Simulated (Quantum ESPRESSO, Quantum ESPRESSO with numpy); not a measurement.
# Carriers in K2Se, part 2 of 2

How do electrons and holes move in K2Se? Find the band edges, their curvature and the transport coefficients against doping.

Quantum ESPRESSO 7.5; DFT LDA, scalar-relativistic, plane waves, GBRV ultrasoft pseudopotentials.

So far. Step 6 (Bands along a path): The path shows an indirect gap of 2.11 eV (valence top at X, conduction bottom at Γ). The least direct gap is 2.36 eV. Step 7 (Curvature at the band edges): The refined gap is 2.110 eV, within a few meV of the value on the ground-state mesh.

**8. Transport from the interpolated bands**

The bands are interpolated by star functions and summed on a fine mesh. With rigid bands and one relaxation time τ, the Seebeck coefficient is free of τ and the conductivities scale with it.

This step: DFT LDA, scalar-relativistic, plane waves, GBRV ultrasoft pseudopotentials (Quantum ESPRESSO with numpy post-processing).

Numbers from this step:

```yaml
hole_density_of_states_mass_at_300_k: 26.3 m_e, all valleys
electron_density_of_states_mass_at_300_k: 0.306 m_e, all valleys; rough where light
gap_used: 2.11 eV
```

Rigid bands, constant relaxation time; rows that the mesh does not resolve are left out; x, y and z agree. Transport, by row, the first 40 of 47 rows:

```
T (K)  doping (cm^-3, + holes)  mu - E_VBM (eV)  S x (uV/K)  sigma/tau x (1/(Ω m s))  kappa_e/tau x (W/(m K s))  S² sigma/tau x (W/(m K² s))  R_H, B along z (cm³/C)  Lorenz number (1e-8 V²/K²)  conductivity mass (m_e)  minority/majority carriers  mean S with tau ~ 1/DOS (uV/K)
  300                 -1.00e21            3.045       -10.7                  5.68e19                    4.16e14                       6.54e9                -0.00624                        2.44                    0.496                    2.40e-51                             1.3
  300                 -3.00e20            2.584       -22.1                  2.18e19                    1.58e14                      1.06e10                 -0.0208                        2.42                    0.387                    4.30e-43                             -10
  300                 -1.00e20            2.351       -44.1                  8.15e18                    5.75e13                      1.58e10                 -0.0625                        2.35                    0.346                    1.10e-38                           -29.5
  300                 -3.00e19            2.217       -90.6                  2.60e18                    1.70e13                      2.14e10                  -0.208                        2.18                    0.325                    6.40e-36                           -61.1
  300                 -1.00e19            2.152      -158.2                  8.92e17                    5.34e12                      2.23e10                  -0.623                           2                    0.316                    2.40e-34                            -119
  300                 -3.00e18            2.107      -250.5                  2.70e17                    1.53e12                      1.70e10                   -2.07                        1.89                    0.312                    4.50e-33                          -204.3
  300                 -1.00e18            2.075      -341.7                  9.04e16                    5.03e11                      1.06e10                   -6.22                        1.85                    0.312                    4.70e-32                          -292.7
  300                 -1.00e17            2.013      -538.5                  9.05e15                    4.99e10                       2.63e9                   -62.2                        1.84                    0.311                    5.10e-30                          -488.2
  300                  1.00e17           0.2696        1080                  2.58e14                     1.08e9                       3.01e8                     143                        1.39                     10.9                    5.10e-30                            1085
  300                  1.00e18           0.2101       881.7                  2.58e15                    1.08e10                       2.00e9                    14.3                        1.39                     10.9                    5.10e-32                           886.8
  300                  3.00e18           0.1817         787                  7.73e15                    3.23e10                       4.79e9                    4.77                        1.39                     10.9                    5.70e-33                           792.1
  300                  1.00e19           0.1505       683.3                  2.58e16                    1.08e11                      1.20e10                    1.43                         1.4                     10.9                    5.10e-34                           688.4
  300                  3.00e19           0.1221       588.6                  7.72e16                    3.24e11                      2.68e10                   0.477                         1.4                     10.9                    5.70e-35                           593.9
  300                  1.00e20           0.0907       484.9                  2.57e17                    1.08e12                      6.05e10                   0.143                         1.4                       11                    5.10e-36                           490.4
  300                  3.00e20           0.0618       390.4                  7.69e17                    3.25e12                      1.17e11                  0.0479                        1.41                       11                    5.50e-37                           396.7
  300                  1.00e21           0.0285       287.2                  2.54e18                    1.10e13                      2.09e11                  0.0146                        1.44                     11.1                    4.60e-38                             296
  600                 -1.00e21            3.033       -24.3                  5.63e19                    8.54e14                      3.32e10                -0.00629                        2.53                    0.501                    2.50e-25                            10.4
  600                 -3.00e20            2.579       -44.3                  2.16e19                    3.04e14                      4.25e10                 -0.0208                        2.34                    0.391                    5.40e-21                           -21.6
  600                 -1.00e20            2.341       -84.8                  8.03e18                    1.06e14                      5.77e10                 -0.0626                        2.19                    0.351                    1.60e-18                           -56.2
  600                 -3.00e19            2.196      -156.2                  2.54e18                    3.05e13                      6.20e10                  -0.208                           2                    0.333                    8.80e-17                          -115.5
  600                 -1.00e19            2.113        -239                  8.63e17                    9.83e12                      4.93e10                  -0.625                         1.9                    0.326                    1.30e-15                            -193
  600                 -3.00e18            2.041      -338.2                  2.61e17                    2.90e12                      2.98e10                   -2.08                        1.85                    0.324                    1.80e-14                          -289.6
  600                 -1.00e18            1.981      -431.6                  8.71e16                    9.62e11                      1.62e10                   -6.25                        1.84                    0.323                    1.70e-13                          -382.1
  600                 -1.00e17            1.861      -629.4                  8.72e15                    9.60e10                       3.45e9                   -62.5                        1.83                    0.323                    1.70e-11                          -579.5
  600                  1.00e17           0.5797        1132                  2.40e14                     1.68e9                       3.07e8                     148                        1.17                     11.8                    1.70e-11                               -
  600                  1.00e18           0.4606         934                  2.40e15                    1.68e10                       2.09e9                    14.8                        1.17                     11.8                    1.70e-13                           974.8
  600                  3.00e18           0.4038       839.4                  7.19e15                    5.05e10                       5.07e9                    4.92                        1.17                     11.8                    1.90e-14                           880.1
  600                  1.00e19           0.3415       735.6                  2.40e16                    1.69e11                      1.30e10                    1.48                        1.17                     11.8                    1.70e-15                           776.4
  600                  3.00e19           0.2847       640.9                  7.19e16                    5.06e11                      2.95e10                   0.492                        1.17                     11.8                    1.90e-16                           681.7
  600                  1.00e20           0.2222       537.2                  2.40e17                    1.69e12                      6.91e10                   0.148                        1.17                     11.8                    1.70e-17                           578.1
  600                  3.00e20           0.1648       442.4                  7.18e17                    5.07e12                      1.41e11                  0.0492                        1.18                     11.8                    1.90e-18                           483.6
  600                  1.00e21           0.1002       338.5                  2.39e18                    1.70e13                      2.73e11                  0.0148                        1.19                     11.8                    1.60e-19                           380.5
  900                 -3.00e20            2.569       -65.9                  2.14e19                    4.34e14                      9.26e10                 -0.0209                        2.26                    0.396                    1.50e-13                           -33.8
  900                 -1.00e20            2.324      -119.8                  7.86e18                    1.47e14                      1.13e11                 -0.0627                        2.07                    0.358                    1.10e-11                           -82.4
  900                 -3.00e19            2.162      -202.7                  2.47e18                    4.27e13                      1.01e11                  -0.209                        1.92                    0.343                    2.80e-10                          -157.6
  900                 -1.00e19            2.055      -290.4                  8.35e17                    1.40e13                      7.04e10                  -0.627                        1.86                    0.337                     3.40e-9                          -241.9
  900                 -3.00e18            1.954      -391.6                  2.52e17                    4.17e12                      3.86e10                   -2.09                        1.84                    0.336                     4.10e-8                          -341.7
  900                 -1.00e18            1.867      -485.5                  8.41e16                    1.39e12                      1.98e10                   -6.26                        1.83                    0.335                     3.80e-7                          -435.2
  900                 -1.00e17            1.687      -683.6                  8.42e15                    1.39e11                       3.93e9                   -62.6                        1.83                    0.335                     3.90e-5                          -633.1
  900                  1.00e17           0.8994        1146                  2.30e14                     4.06e9                       3.03e8                     123                        1.96                     12.2                     3.90e-5                               -
```

Mean of the diagonal. Seebeck coefficient against p-type doping:

```
p-type doping (cm^-3)  300 K (μV/K)  600 K (μV/K)  900 K (μV/K)
               1.0e17          1080          1132          1146
               1.0e18           882           934           952
               3.0e18           787           839           857
               1.0e19           683           736           753
               3.0e19           589           641           659
               1.0e20           485           537           555
               3.0e20           390           442           460
               1.0e21           287           338           356
```

The density of states has structure finer than the step of the table below, so its rows give means over 0.2 eV, whole bins alone (the curve runs from -1.5 to 3.6 eV). Peaks (eV: height): -0.72: 11.0, -0.18: 17.1, -0.04: 19.2.

Table of density of states by energy, zero at the valence-band maximum; means over each step:

energy (eV), density of states (states/eV/cell) and a bar:
```
     -1.2        0.0 
     -1.0        0.1 
     -0.8        4.5 #############
     -0.6        5.1 ###############
     -0.4        2.3 #######
     -0.2       10.0 ##############################
      0.0        8.0 ########################
      0.2        0.0 
      0.4        0.0 
      0.6        0.0 
      0.8        0.0 
      1.0        0.0 
      1.2        0.0 
      1.4        0.0 
      1.6        0.0 
      1.8        0.0 
      2.0        0.0 
      2.2        0.0 
      2.4        0.1 
      2.6        0.1 
      2.8        0.1 
      3.0        0.2 #
      3.2        0.6 ##
      3.4        1.9 ######
```

Settings: bands on 14×14×14 points, 692 star functions (5 a point), sums on 90×90×90; no shift of the gap.

The thermal density-of-states mass of electrons, 0.31 mₑ, agrees with 0.30 mₑ from the curvature and the valley count.

**9. Summary of results**

| Property | Result |
| --- | --- |
| gap | 2.110 eV, indirect |
| valence-band maximum | X |
| conduction-band minimum | Γ |
| electron masses (mₑ) | 0.301, 0.301, 0.301 |
| hole valleys | 3 |
| hole masses along [100], from the top branch down (mₑ) | 4.84, 4.84 |
| hole masses along [111], from the top branch down (mₑ) | 10.1, 1.41 |
| Seebeck coefficient at 300 K, n-type 1e19 cm⁻³ (x, y, z) | -158, -158, -158 µV/K |
| Seebeck coefficient at 300 K, p-type 1e19 cm⁻³ (x, y, z) | 683, 683, 683 µV/K |

**Reading.** K2Se has an indirect gap of 2.11 eV at this level, from X to Γ, with conductivity masses of 0.30 mₑ (from the curvature) for electrons and 11 mₑ (thermal average) for holes. The conduction valley is nearly isotropic. The valence top is 2-fold degenerate, so holes have several branches whose masses depend on direction. At 1e20 cm⁻³ and 300 K the power factor over τ is larger for holes, by a factor of 3.8; equal relaxation times are assumed, which favours heavy bands. Between 1e17 and 1e18 cm⁻³ the Seebeck coefficient of holes falls by 198 µV/K, the (k/e) ln 10 = 198 µV/K a decade of a non-degenerate gas. At 300 K and 1e18 cm⁻³ the holes give a Lorenz number of 1.39e-8 V²/K², against 1.86e-8 for one parabolic band: bands that are flat along one direction or narrow against kT pull it down (1.49e-8 in two dimensions). Holes this heavy tend to trap themselves as small polarons, for which band transport fails. Semilocal functionals usually give gaps that are too small, and light masses that are too light along with them. Spin–orbit coupling is left out, which can shift and split bands of the heavier elements.

Measured cost of this study's runs, whether or not they are used above (Quantum ESPRESSO's pw.x, LDA, K2Se, 3 atoms, cutoff 40 Ry), all on 4 MPI ranks of Arm Neoverse V2, shared host:

| run | k-mesh | dense mesh | runs | wall time |
| --- | --- | --- | --- | --- |
| SCF | 4×4×4 | – | 1 | 4.8 s |
| cell relaxation | 6×6×6 | – | 1 | 82 s |
| SCF | 6×6×6 | – | 1 | 13 s |
| states at fixed density | 14×14×14 | 14×14×14 | 1 | 59 s |
| bands at fixed density | – | – | 2 | 29 to 55 s each |

Each time is that of one step. Some steps read the files of earlier runs, which need not all be listed here.

[Launcher and loader lines and one remark on files are left out of these logs.]

[Logs are printed without paths, hosts, clocks, repeated set-up lines and the standing remarks that a program may print on its own settings, such as how far it seeks lower states.]

[Hosts, paths, dates, database ids (printed as entryN), source tags and the programs' standing remarks are cut or masked in the printed files.]
